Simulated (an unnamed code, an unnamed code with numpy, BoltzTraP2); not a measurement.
## GaS: Seebeck coefficient, 300 K against p-type doping, fitted and tested on a withheld row

System: GaS, 2 Ga and 2 S in the cell, space group R-3m. Cell as run: a = 8.216, b = 8.216, c = 8.216 Å, angles 25.2, 25.2, 25.2°, 4 atoms. From the study “Carriers in GaS”.

Method: DFT PBEsol, scalar-relativistic, plane waves, PAW (unnamed code). Settings shared by all rows: cutoff 420 eV. At 300 K and 1e18 cm⁻³ the electrons give a Lorenz number of 3.21e-8 V²/K², against 1.86e-8 for one parabolic band: non-parabolic or further bands raise it, and so does an edge that the interpolation resolves poorly, so the value is rough. Semilocal functionals usually give gaps that are too small, and light masses that are too light along with them. Spin–orbit coupling is left out, which can shift and split bands of the heavier elements. If the crystal is layered, the relaxed spacing and all that follows from it lack the dispersion forces that bind the layers.

Boltzmann transport in rigid bands with a constant relaxation time, without phonon drag. Mean of the diagonal.

Computed values, one withheld:

```csv
p-type doping (cm⁻³),"Seebeck coefficient, 300 K (μV/K)"
1.000e17,748.8
1.000e18,550.5
3.000e18,455.9
1.000e19,352.7
3.000e19,?
1.000e20,162.2
3.000e20,88.4
1.000e21,39.0
```

**Question.** Fit the rows given and predict the Seebeck coefficient, 300 K at p-type doping = 3.000e19 cm⁻³.

**Law.** For a non-degenerate semiconductor the Seebeck coefficient moves by (k/e) ln 10 = 198 μV/K for each decade of carriers, a straight line in log10 n. Only rows with |S| over 200 μV/K (a picked bound, near the onset of degeneracy) and past any maximum of |S| are used. In symbols, S = c0 + c1 log10 n, with Seebeck coefficient, 300 K in μV/K.

**Fit.** Least squares on 4 rows: the means are 18.1193 for log10 n and 526.975 for the value; the sums about the means are Sxx = 2.17065 and Sxy = -430.003. So c1 = Sxy/Sxx = -198.099 and c0 = 526.975 − c1 × 18.1193 = 4116.38.

```csv
p-type doping (cm⁻³),log10 n,computed,fit,computed − fit
1.000e17,17,748.8,748.70,0.10
1.000e18,18,550.5,550.60,-0.10
3.000e18,18.477,455.9,456.10,-0.20
1.000e19,19,352.7,352.50,0.20
```

The slope is -198 μV/K a decade, 100 % of the non-degenerate 198.

**Prediction.** At p-type doping = 3.000e19 cm⁻³, log10 n = 19.477, so the law predicts 258.01 μV/K. The computed value is 259.6 μV/K, 1.59 above the prediction (0.6 % of it). The row lies beyond the fitted rows, so this is an extrapolation. The miss is 10 times the rms residual of the fit, 0.16.

Measured cost of this study's runs, whether or not they are used above (unnamed code, PBEsol, GaS, 4 atoms, cutoff 420 eV), all on 2 threads of Arm Neoverse V2, shared host:

| run | k-mesh | dense mesh | runs | wall time |
| --- | --- | --- | --- | --- |
| SCF | 6×6×6 | – | 1 | 3.5 s |
| cell relaxation | 9×9×9 | – | 2 | 34 to 50 s each |
| SCF, dense-mesh levels and bands, from a saved state | 9×9×9 | 15×15×15 | 1 | 29 s |
| SCF and states at listed k-points, from a saved state | 9×9×9 | – | 3 | 12 to 20 s each |

[Launcher and loader lines and one remark on files are left out of these logs.]

[Logs are printed without paths, hosts, clocks, repeated set-up lines and the standing remarks that a program may print on its own settings, such as how far it seeks lower states.]

[Hosts, paths, dates, database ids (printed as entryN), source tags and the programs' standing remarks are cut or masked in the printed files.]
